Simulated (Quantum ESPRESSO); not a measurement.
**Projected density of states of magnetic LaCrAsO**

Where do the states of the two spins of LaCrAsO lie?

Program: Quantum ESPRESSO 7.5. Level of theory: PBE; plane waves with GBRV 1.5 PBE potentials, no spin-orbit coupling. Results are calculated unless marked as measured.

## 1. The structure

Symmetry: P4/nmm, No. 129, tetragonal system. The conventional cell has a = 4.041 Å, b = 4.041 Å, c = 8.986 Å, α = 90.00°, β = 90.00°, γ = 90.00°. Nearest to La lie 4 O at 2.36 Å. Cr has 4 As at 2.49 Å nearest. Nearest to As lie 4 Cr at 2.49 Å. Nearest to O lie 4 La at 2.36 Å. Farther neighbours and most contacts between anions are not listed.

As a file:

```cif
data_structure
_symmetry_space_group_name_H-M 'P 1'
_symmetry_Int_Tables_number 1
_cell_length_a 4.0412
_cell_length_b 4.0412
_cell_length_c 8.9863
_cell_angle_alpha 90.000
_cell_angle_beta 90.000
_cell_angle_gamma 90.000
_cell_volume 146.76
loop_
_atom_site_label
_atom_site_type_symbol
_atom_site_fract_x
_atom_site_fract_y
_atom_site_fract_z
_atom_site_occupancy
La1 La 0.50000 0.00000 0.13650 1
La2 La 0.00000 0.50000 0.86350 1
Cr3 Cr 0.00000 0.00000 0.50000 1
Cr4 Cr 0.50000 0.50000 0.50000 1
As5 As 0.50000 0.00000 0.66250 1
As6 As 0.00000 0.50000 0.33750 1
O7 O 0.00000 0.00000 0.00000 1
O8 O 0.50000 0.50000 0.00000 1
```

The cell comes from the Crystallography Open Database.

## 2. Ground-state run

This state came out lowest in a comparison of starts that is told elsewhere.

Input file pw.in:

```
&CONTROL
  calculation = 'scf'
  prefix = 'pwscf'
  outdir = './tmp'
  pseudo_dir = './pseudo'
  disk_io = 'low'
/
&SYSTEM
  ibrav = 0
  celldm(1) = 8
  nat = 8
  ntyp = 5
  ecutwfc = 40
  ecutrho = 280
  nbnd = 52
  occupations = 'smearing'
  smearing = 'fd'
  degauss = 0.00734986
  nspin = 2
  starting_magnetization(1) = 0
  starting_magnetization(2) = 0.1786
  starting_magnetization(3) = -0.1786
  starting_magnetization(4) = 0
  starting_magnetization(5) = 0
/
&ELECTRONS
  conv_thr = 1.6d-08
  electron_maxstep = 150
  mixing_beta = 0.3
/
ATOMIC_SPECIES
La    138.9055 la_pbe_v1.uspp.F.UPF
Cr1    51.9961 cr_pbe_v1.5.uspp.F.UPF
Cr2    51.9961 cr_pbe_v1.5.uspp.F.UPF
As     74.9216 as_pbe_v1.uspp.F.UPF
O      15.9990 o_pbe_v1.2.uspp.F.UPF
CELL_PARAMETERS alat
   0.9545951518547    0.0000000000000    0.0000000000000
   0.0000000000000    0.9545951518547    0.0000000000000
   0.0000000000000    0.0000000000000    2.1227057342156
ATOMIC_POSITIONS crystal
La      0.5000000000    0.0000000000    0.1365000000
La      0.0000000000    0.5000000000    0.8635000000
Cr1     0.0000000000    0.0000000000    0.5000000000
Cr2     0.5000000000    0.5000000000    0.5000000000
As      0.5000000000    0.0000000000    0.6625000000
As      0.0000000000    0.5000000000    0.3375000000
O       0.0000000000    0.0000000000    0.0000000000
O       0.5000000000    0.5000000000    0.0000000000
K_POINTS automatic
8 8 4 0 0 0
```

On the command line:

```sh
OMP_NUM_THREADS=1 mpirun -n 4 pw.x -nk 4 -in pw.in > pw.out
```

The program printed:

```text
Program PWSCF v.7.5 starts

     Message from routine setup:
     using ibrav=0 with symmetry is DISCOURAGED, use correct ibrav instead

     K-points division:     npool     =       4
     Subspace diagonalization in iterative solution of the eigenvalue problem:

     bravais-lattice index     =            0
     lattice parameter (alat)  =       8.0000  a.u.
     unit-cell volume          =     990.3717 (a.u.)^3
     number of atoms/cell      =            8
     number of atomic types    =            5
     number of electrons       =        72.00
     number of Kohn-Sham states=           52
     kinetic-energy cutoff     =      40.0000  Ry
     charge density cutoff     =     280.0000  Ry
     scf convergence threshold =      1.6E-08
     mixing beta               =       0.3000
     number of iterations used =            8  plain     mixing
     Exchange-correlation= SLA  PW   PBE  PBE
                           (   1   4   3   4   0   0   0)

     celldm(1)=   8.000000  celldm(2)=   0.000000  celldm(3)=   0.000000
     celldm(4)=   0.000000  celldm(5)=   0.000000  celldm(6)=   0.000000

     crystal axes: (cart. coord. in units of alat)
               a(1) = (   0.954595   0.000000   0.000000 )
               a(2) = (   0.000000   0.954595   0.000000 )
               a(3) = (   0.000000   0.000000   2.122706 )

     reciprocal axes: (cart. coord. in units 2 pi/alat)
               b(1) = (  1.047565  0.000000  0.000000 )
               b(2) = (  0.000000  1.047565  0.000000 )
               b(3) = (  0.000000  0.000000  0.471097 )

     PseudoPot. # 1 for La read from file:
     la_pbe_v1.uspp.F.UPF
     Pseudo is Ultrasoft + core correction, Zval = 11.0

     PseudoPot. # 2 for Cr read from file:
     cr_pbe_v1.5.uspp.F.UPF
     Pseudo is Ultrasoft + core correction, Zval = 14.0

     PseudoPot. # 3 for Cr read from file:
     cr_pbe_v1.5.uspp.F.UPF
     Pseudo is Ultrasoft + core correction, Zval = 14.0

     PseudoPot. # 4 for As read from file:
     as_pbe_v1.uspp.F.UPF
     Pseudo is Ultrasoft + core correction, Zval =  5.0

     PseudoPot. # 5 for O  read from file:
     o_pbe_v1.2.uspp.F.UPF
     Pseudo is Ultrasoft + core correction, Zval =  6.0

     atomic species   valence    mass     pseudopotential
     La               11.00   138.90550     La( 1.00)
     Cr1              14.00    51.99610     Cr( 1.00)
     Cr2              14.00    51.99610     Cr( 1.00)
     As                5.00    74.92160     As( 1.00)
     O                 6.00    15.99900     O ( 1.00)

     Starting magnetic structure
     atomic species   magnetization
     La              0.000
     Cr1             0.179
     Cr2            -0.179
     As              0.000
     O               0.000

      8 Sym. Ops. (no inversion) found

   Cartesian axes

     site n.     atom                  positions (alat units)
         1        La     tau(   1) = (   0.4772976   0.0000000   0.2897493  )
         2        La     tau(   2) = (   0.0000000   0.4772976   1.8329564  )
         3        Cr1    tau(   3) = (   0.0000000   0.0000000   1.0613529  )
         4        Cr2    tau(   4) = (   0.4772976   0.4772976   1.0613529  )
         5        As     tau(   5) = (   0.4772976   0.0000000   1.4062925  )
         6        As     tau(   6) = (   0.0000000   0.4772976   0.7164132  )
         7        O      tau(   7) = (   0.0000000   0.0000000   0.0000000  )
         8        O      tau(   8) = (   0.4772976   0.4772976   0.0000000  )

     number of k points=    45  Fermi-Dirac smearing, width (Ry)=  0.0073
                       cart. coord. in units 2pi/alat
        k(    1) = (   0.0000000   0.0000000   0.0000000), wk =   0.0039062
        k(    2) = (   0.0000000   0.0000000   0.1177742), wk =   0.0078125
        k(    3) = (   0.0000000   0.0000000  -0.2355484), wk =   0.0039062
        k(    4) = (   0.0000000   0.1309456   0.0000000), wk =   0.0156250
        k(    5) = (   0.0000000   0.1309456   0.1177742), wk =   0.0312500
        [... 40 further k-points ...]

     Dense  grid:    78387 G-vectors     FFT dimensions: (  45,  45,  96)

     Smooth grid:    33913 G-vectors     FFT dimensions: (  32,  32,  72)

     Check: negative core charge=   -0.000002
     Generating pointlists ...
     new r_m :   0.2303 (alat units)  1.8426 (a.u.) for type    1
     new r_m :   0.2429 (alat units)  1.9434 (a.u.) for type    2
     new r_m :   0.2429 (alat units)  1.9434 (a.u.) for type    3
     new r_m :   0.2429 (alat units)  1.9434 (a.u.) for type    4
     new r_m :   0.2303 (alat units)  1.8426 (a.u.) for type    5

     Initial potential from superposition of free atoms

     starting charge      69.9353, renormalised to      72.0000

     negative rho (up, down):  7.264E-02 7.233E-02
     Starting wfcs are   76 randomized atomic wfcs

     Self-consistent Calculation

     iteration #  1     ecut=    40.00 Ry     beta= 0.30
     Davidson diagonalization with overlap
     ethr =  1.00E-02,  avg # of iterations =  5.3

     negative rho (up, down):  7.037E-02 7.036E-02

     total energy              =    -665.88273602 Ry
     estimated scf accuracy    <      77.41909345 Ry

     total magnetization       =    -0.00 Bohr mag/cell
     absolute magnetization    =     1.55 Bohr mag/cell

     iteration #  2     ecut=    40.00 Ry     beta= 0.30
     Davidson diagonalization with overlap
     ethr =  1.00E-02,  avg # of iterations =  7.8

     negative rho (up, down):  5.066E-04 4.254E-04

     total energy              =    -672.07111661 Ry
     estimated scf accuracy    <     564.18438968 Ry

     total magnetization       =    -0.02 Bohr mag/cell
     absolute magnetization    =     5.73 Bohr mag/cell

     [... further iterations left out ...]

     iteration # 24     ecut=    40.00 Ry     beta= 0.30
     Davidson diagonalization with overlap
     c_bands:  1 eigenvalues not converged
     ethr =  3.88E-10,  avg # of iterations =  4.0

     negative rho (up, down):  5.157E-02 5.060E-02

     total energy              =    -702.03107834 Ry
     estimated scf accuracy    <       0.00000003 Ry

     total magnetization       =     0.00 Bohr mag/cell
     absolute magnetization    =     5.94 Bohr mag/cell

     iteration # 25     ecut=    40.00 Ry     beta= 0.30
     Davidson diagonalization with overlap
     ethr =  4.51E-11,  avg # of iterations =  3.6

     negative rho (up, down):  5.157E-02 5.060E-02

     Magnetic moment per site  (integrated on atomic sphere of radius R)
     atom   1 (R=0.230)  charge=  6.1728  magn= -0.0000
     atom   2 (R=0.230)  charge=  6.1728  magn= -0.0000
     atom   3 (R=0.243)  charge= 12.1141  magn=  2.4686
     atom   4 (R=0.243)  charge= 12.1143  magn= -2.4686
     atom   5 (R=0.243)  charge=  2.8770  magn=  0.0000
     atom   6 (R=0.243)  charge=  2.8770  magn=  0.0000
     atom   7 (R=0.230)  charge=  6.2790  magn= -0.0081
     atom   8 (R=0.230)  charge=  6.2794  magn=  0.0081

     End of self-consistent calculation

     [... lines left out ...]
     the Fermi energy is    11.4533 ev

!    total energy              =    -702.03107836 Ry
     estimated scf accuracy    <          1.2E-09 Ry
     smearing contrib. (-TS)   =      -0.00913948 Ry
     internal energy E=F+TS    =    -702.02193888 Ry

     The total energy is F=E-TS. E is the sum of the following terms:
     one-electron contribution =    -267.97706649 Ry
     hartree contribution      =     169.65997278 Ry
     xc contribution           =    -221.85388690 Ry
     ewald contribution        =    -381.85095826 Ry

     total magnetization       =     0.00 Bohr mag/cell
     absolute magnetization    =     5.94 Bohr mag/cell

     convergence has been achieved in  25 iterations

=------------------------------------------------------------------------------=
   JOB DONE.
=------------------------------------------------------------------------------=
```

Elapsed: 8.8 min, on 4 MPI ranks of Arm Neoverse N1, shared host; peak memory 1.6 GiB.

Spin moment in the atom's sphere by atom:

```
atom  spin moment in the atom's sphere (μB)
 La1                                   0.00
 La2                                   0.00
 Cr3                                   2.47
 Cr4                                  -2.47
 As5                                   0.00
 As6                                   0.00
  O7                                  -0.01
  O8                                   0.01
```

Read from the output:

| Item | Value |
| --- | --- |
| smearing term TS | 0.1243 eV |
| magnetization | 0 μB |
| absolute magnetization | 5.942 μB |
| final state | antiferromagnetic |

(Part 1 of 2 ends here.)

[Logs and program files are shortened in this print: banners, set-up blocks, solver, clock and traceback lines can be left out without a mark of their own.]

[Logs are printed without paths, hosts, clocks, repeated set-up lines and the standing remarks that a program may print on its own settings, such as how far it seeks lower states.]

[Hosts, paths, dates, database ids (printed as entryN), source tags and the programs' standing remarks are cut or masked in the printed files.]

[Where a cell is said to come from a database of computed structures, the database is the Materials Project.]
